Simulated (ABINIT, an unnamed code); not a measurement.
# How the form of the self-energy moves the gap of CaS (Oldhamite)

Aim: compare treatments of exchange, screening and correlation for the gap of CaS (Oldhamite).

Main program and level: ABINIT 10.8.3; PBE and many-body steps on it, plane waves.

The database entry behind the starting cell differs from later determinations by our own check (0.1 to 0.3 % short, probably kX units), so it need not match the best structure at ambient conditions.

**1. The starting structure**

Symmetry: Fm-3m, No. 225, cubic system. Conventional cell: a = 5.686 Å, b = 5.686 Å, c = 5.686 Å, α = 90.00°, β = 90.00°, γ = 90.00°. Nearest to Ca lie 6 S at 2.84 Å. S has 6 Ca at 2.84 Å nearest. Farther neighbours and most contacts between anions are not listed.

The cell and positions come from the Crystallography Open Database and are kept as given unless a step says otherwise.

**2. Empty states on the mesh, 6×6×6 mesh, 850 bands**

This step: ABINIT 10.8.3; DFT, PBE, plane waves, norm-conserving pseudopotentials.

The sums over transitions need many empty states on a uniform mesh; this step solves for them.

The input, run.abi:

```
acell 3*1.0 Angstrom
rprim 
  -0.000000000000 2.843000000000 2.843000000000
  2.843000000000 0.000000000000 2.843000000000
  2.843000000000 2.843000000000 0.000000000000
ntypat 2
znucl 20 16
natom 2
typat 1 2
xred 
  0.000000000000 0.000000000000 0.000000000000
  0.500000000000 0.500000000000 0.500000000000
pp_dirpath "pseudos"
pseudos "Ca.upf, S.upf"
ecut 28
ngkpt 6 6 6
nshiftk 1
shiftk 0 0 0
kptopt 1
chksymbreak 0
irdden 1
istwfk *1
nband 850
prtvol 0
optdriver 6
gwr_task "HDIAGO"
paral_kgb 0
occopt 1
indata_prefix "in"
outdata_prefix "out"
tmpdata_prefix "tmp"
```

The run is started by

```bash
$ OMP_NUM_THREADS=1 mpirun -n 4 abinit run.abi > log
```

Log:

```text
.Version 10.8.3 of ABINIT. v10.8.2 released Aug 2026.

 Symmetries : space group Fm -3 m (#225); Bravais cF (face-center cubic)
[... echo of the input left out ...]
== DATASET  1 ==================================================================
-   mpi_nproc: 4, omp_nthreads: 1 (-1 if OMP is not activated)

--- !DatasetInfo
iteration_state: {dtset: 1, }
dimensions: {natom: 2, nkpt: 16, mband: 850, nsppol: 1, nspinor: 1, nspden: 1, mpw: 2210, }
cutoff_energies: {ecut:  28.0, pawecutdg:  -1.0, }
[...]
Indirect band gap semiconductor
 Fundamental gap:     2.353 (eV)
   VBM:     4.216 (eV) at k: [ 0.0000E+00,  0.0000E+00,  0.0000E+00]
   CBM:     6.569 (eV) at k: [ 5.0000E-01,  5.0000E-01,  0.0000E+00]
 Direct gap:         3.162 (eV) at k: [ 5.0000E-01,  5.0000E-01,  0.0000E+00]

== END DATASET(S) ==============================================================
================================================================================

 -outvars: echo values of variables after computation  --------
           etotal      0.0000000000E+00
            nband         850
             nkpt          16
          spgroup         225
 [... the other variables as echoed above ...]

 Calculation completed.
```

It took 31 s on 4 MPI ranks of Intel Xeon Platinum 8488C (Sapphire Rapids), shared host; peak memory 1.5 GiB; 2.1 min of CPU time.

Numbers from this step:

| Quantity | Value |
| --- | --- |
| gap | 2.353 eV |
| k of the valence top | 0, 0, 0 |
| k of the conduction bottom | 0.5, 0.5, 0 |
| least direct gap | 3.162 eV |
| k points computed | 16 |
| lowest point of the top converged band, above the valence top | 381.4318 eV |

On this mesh the gap is 2.353 eV.

The density comes from a self-consistent run that is not shown.

**3. Screening, 6×6×6 mesh, 348 bands, screening to 283 eV**

The RPA dielectric matrix is built and inverted for each q.

This step: RPA screening on PBE, plane waves, norm-conserving pseudopotentials.

run.abi: that of step 2 with these lines changed.

```diff
@@ -20,10 +20,11 @@
 chksymbreak 0
-irdden 1
 istwfk *1
-nband 850
-prtvol 0
-optdriver 6
-gwr_task "HDIAGO"
-paral_kgb 0
 occopt 1
+irdwfk 1
+optdriver 3
+nband 348
+ecuteps 10.4
+inclvkb 2
+awtr 1
+symchi 1
 indata_prefix "in"
```

Log:

```text
.Version 10.8.3 of ABINIT. v10.8.2 released Aug 2026.

 Symmetries : space group Fm -3 m (#225); Bravais cF (face-center cubic)
[... echo of the input left out ...]
== DATASET  1 ==================================================================
-   mpi_nproc: 4, omp_nthreads: 1 (-1 if OMP is not activated)

--- !DatasetInfo
iteration_state: {dtset: 1, }
dimensions: {natom: 2, nkpt: 16, mband: 348, nsppol: 1, nspinor: 1, nspden: 1, mpw: 2210, }
cutoff_energies: {ecut:  28.0, pawecutdg:  -1.0, }
electrons: {nelect:   1.60000000E+01, charge:   0.00000000E+00, occopt:   1.00000000E+00, tsmear:   1.00000000E-02, }

 SCREENING: Calculation of the susceptibility and dielectric matrices

 Based on a program developped by R.W. Godby, V. Olevano, G. Onida, and L. Reining.
 Incorporated in ABINIT by V. Olevano, G.-M. Rignanese, and M. Torrent.
.Using double precision arithmetic ; gwpc =  8

[... cell and pseudopotentials left out ...]
--------------------------------------------------------------------------------

 ==== K-mesh for the wavefunctions ====
 Number of points in the irreducible wedge :    16
[... list of points left out ...]
 Together with 48 symmetry operations and time-reversal symmetry
 yields   216 points in the full Brillouin Zone.

 ==== Q-mesh for the screening function ====
 Number of points in the irreducible wedge :    16
[... list of points left out ...]
 Together with 48 symmetry operations and time-reversal symmetry
 yields   216 points in the full Brillouin Zone.

 setmesh: FFT mesh size selected  =    30x   30x   30
          total number of points  =        27000

 vcoul_init : cutoff-mode = AUXILIARY_FUNCTION
 q-points for optical limit:   1
     1)      0.000010    0.000020    0.000030

- screening: taking advantage of time-reversal symmetry
- Maximum band index for partially occupied states nbvw = 8
- Remaining bands to be divided among processors   nbcw = 340
- Number of bands treated by each node ~85

 Number of electrons calculated from density =   16.0000; Expected =   16.0000
 average of density, n =  0.051590
 r_s =    1.6664
 omega_plasma =   21.9097 [eV]

 calculating chi0 at frequencies [eV] :
  1    0.000000E+00    0.000000E+00
  2    0.000000E+00    2.190973E+01

--------------------------------------------------------------------------------
  q-point number  1        q = ( 0.000000, 0.000000, 0.000000) [r.l.u.]
--------------------------------------------------------------------------------
[... chi0 elements left out ...]
 For q-point:  0.000010 0.000020 0.000030
  dielectric constant =   4.7044
  dielectric constant without local fields =   5.5363

  Average fulfillment of the sum rule on Im[epsilon] for q-point    1 :     87.53  [%]
[... wings left out ...]
  q-point number  2        q = ( 0.166667, 0.000000, 0.000000) [r.l.u.]
--------------------------------------------------------------------------------
[... chi0 elements left out ...]
  Average fulfillment of the sum rule on Im[epsilon] for q-point    2 :     88.30  [%]

 [... 14 further q-points ...]
```

It took 11 min on 4 MPI ranks; peak memory 3.5 GiB; 43 min of CPU time.

This step gave:

```
ε∞ with local fields, on this mesh, along the program's q direction : 4.704
the same without local fields                                       : 5.536
plasma frequency                                                    : 21.91 eV
plane waves in the screening matrix                                 : 531
```

Local fields lower ε∞ by 15 %.

**4. G0W0, Godby-Needs plasmon pole**

The self-energy is evaluated for the states that the input lists, and the levels follow from it, in one-shot runs by the linearised quasiparticle equation.

This step: G0W0 on PBE, plane waves, norm-conserving pseudopotentials.

run.abi: that of step 3 with these lines changed.

```diff
@@ -23,8 +23,17 @@
 irdwfk 1
-optdriver 3
+optdriver 4
 nband 348
+gwcalctyp 0
+ecutsigx 28
+symsigma 1
+nkptgw 2
+kptgw 
+  0.0000000000 0.0000000000 0.0000000000
+  0.5000000000 0.5000000000 0.0000000000
+bdgw 
+  6 11
+  7 10
 ecuteps 10.4
-inclvkb 2
-awtr 1
-symchi 1
+irdscr 1
+ppmodel 1
 indata_prefix "in"
```

Log:

```text
.Version 10.8.3 of ABINIT. v10.8.2 released Aug 2026.

 Symmetries : space group Fm -3 m (#225); Bravais cF (face-center cubic)
[... echo of the input left out ...]
== DATASET  1 ==================================================================
-   mpi_nproc: 4, omp_nthreads: 1 (-1 if OMP is not activated)

--- !DatasetInfo
iteration_state: {dtset: 1, }
dimensions: {natom: 2, nkpt: 16, mband: 348, nsppol: 1, nspinor: 1, nspden: 1, mpw: 2210, }
cutoff_energies: {ecut:  28.0, pawecutdg:  -1.0, }
electrons: {nelect:   1.60000000E+01, charge:   0.00000000E+00, occopt:   1.00000000E+00, tsmear:   1.00000000E-02, }

 SIGMA: Calculation of the GW corrections

 Based on a program developped by R.W. Godby, V. Olevano, G. Onida, and L. Reining.
 Incorporated in ABINIT by V. Olevano, G.-M. Rignanese, and M. Torrent.
.Using double precision arithmetic ; gwpc =  8

[... cell and pseudopotentials left out ...]
--------------------------------------------------------------------------------

 ==== K-mesh for the wavefunctions ====
 Number of points in the irreducible wedge :    16
[... list of points left out ...]
 Together with 48 symmetry operations and time-reversal symmetry
 yields   216 points in the full Brillouin Zone.

 ==== Q-mesh for screening function ====
 Number of points in the irreducible wedge :    16
[... list of points left out ...]
 Together with 48 symmetry operations and time-reversal symmetry
 yields   216 points in the full Brillouin Zone.

 vcoul_init : cutoff-mode = AUXILIARY_FUNCTION
 q-points for optical limit:   1
     1)      0.000010    0.000020    0.000030
 setmesh: FFT mesh size selected  =    40x   40x   40
          total number of points  =        64000

 Number of electrons calculated from density =   16.0000; Expected =   16.0000
 average of density, n =  0.051590
 r_s =    1.6664
 omega_plasma =   21.9097 [eV]

 === KS Band Gaps ===
  >>>> For spin  1
   Minimum direct gap =   3.1624 [eV], located at k-point      :   0.5000  0.5000  0.0000
   Fundamental gap    =   2.3533 [eV], Top of valence bands at :   0.0000  0.0000  0.0000
                                       Bottom of conduction at :   0.5000  0.5000  0.0000
 SIGMA fundamental parameters:
 PLASMON POLE MODEL  1
 number of plane-waves for SigmaX                 2133
 number of plane-waves for SigmaC and W            531
 number of plane-waves for wavefunctions          2133
 number of bands                                   348
 number of independent spin polarizations            1
 number of spinorial components                      1
 number of k-points in IBZ                          16
 number of q-points in IBZ                          16
 number of symmetry operations                      48
 number of k-points in BZ                          216
 number of q-points in BZ                          216
 number of frequencies for dSigma/dE                 9
 frequency step for dSigma/dE [eV]                0.25
 number of omega for Sigma on real axis              0
 max omega for Sigma on real axis  [eV]           0.00
 zcut for avoiding poles [eV]                     0.10

 EPSILON^-1 parameters (SCR file):
 dimension of the eps^-1 matrix on file            531
 dimension of the eps^-1 matrix used               531
 number of plane-waves for wavefunctions          2133
 number of bands                                   348
 number of q-points in IBZ                          16
 number of frequencies                               2
 number of real frequencies                          1
 number of imag frequencies                          1

 matrix elements of self-energy operator (all in [eV])

 Perturbative Calculation

--- !SelfEnergy_ee
iteration_state: {dtset: 1, }
kpoint     : [   0.000,    0.000,    0.000, ]
spin       : 1
KS_gap     :    4.163
QP_gap     :    6.572
Delta_QP_KS:    2.409
data: !SigmaeeData |
     Band     E0 <VxcDFT>   SigX SigC(E0)      Z dSigC/dE  Sig(E)    E-E0       E
        6   4.216 -13.121 -16.165   1.407   0.782  -0.279 -14.400  -1.279   2.937
        7   4.216 -13.121 -16.165   1.407   0.782  -0.279 -14.400  -1.279   2.937
        8   4.216 -13.121 -16.165   1.407   0.782  -0.279 -14.400  -1.279   2.937
        9   8.379 -12.202  -6.230  -4.574   0.808  -0.238 -11.073   1.130   9.508
       10   8.379 -12.202  -6.230  -4.574   0.808  -0.238 -11.073   1.130   9.508
       11   8.379 -12.202  -6.230  -4.574   0.808  -0.238 -11.073   1.130   9.508

--- !SelfEnergy_ee
iteration_state: {dtset: 1, }
kpoint     : [   0.500,    0.500,    0.000, ]
spin       : 1
KS_gap     :    3.162
QP_gap     :    5.196
Delta_QP_KS:    2.034
data: !SigmaeeData |
     Band     E0 <VxcDFT>   SigX SigC(E0)      Z dSigC/dE  Sig(E)    E-E0       E
        7   3.407 -12.647 -16.072   1.683   0.779  -0.283 -14.004  -1.358   2.049
        8   3.407 -12.647 -16.072   1.683   0.779  -0.283 -14.004  -1.358   2.049
        9   6.569 -10.205  -5.492  -3.887   0.818  -0.222  -9.529   0.676   7.245
       10   9.816 -15.060  -8.148  -4.913   0.800  -0.250 -13.461   1.598  11.414

== END DATASET(S) ==============================================================
================================================================================

 -outvars: echo values of variables after computation  --------
           etotal      0.0000000000E+00
            nband         348
             nkpt          16
          spgroup         225
 [... the other variables as echoed above ...]

 Calculation completed.
```

Run time: 3.3 min. Hardware: 4 MPI ranks; peak memory 4.1 GiB; 13 min of CPU time.

This step gave:

```
G0W0 gap on the points computed              : 4.308 eV
starting gap on the mesh                     : 2.353 eV
k of the valence top                         : 0, 0, 0
k of the conduction bottom                   : 0.5, 0.5, 0
Z at the valence top                         : 0.782
Z at the conduction bottom                   : 0.818
least direct G0W0 gap on the computed points : 5.196 eV
```

The gap on the mesh goes from 2.35 eV to 4.31 eV, a correction of +1.95 eV.

(Part 1 of 2 ends here.)

[Paths, hosts, dates, memory and timing lines, banners, echoed tables and standing remarks are left out of the program output.]

[Logs are printed without paths, hosts, clocks, repeated set-up lines and the standing remarks that a program may print on its own settings, such as how far it seeks lower states.]

[Runs of the session that timed out or met a known fault of the program may be left out.]

[Hosts, paths, dates, database ids (printed as entryN), source tags and the programs' standing remarks are cut or masked in the printed files.]

[G0W0 gaps are taken among the corrected bands and points alone; a level outside them can change the order at an edge.]

[Where the unnamed code stands beside ABINIT at settings called matched, ABINIT's density can come from a denser mesh and the files from another edition; pairs whose starting gaps differed by over 0.03 eV were left out, so agreement reads better than it is.]
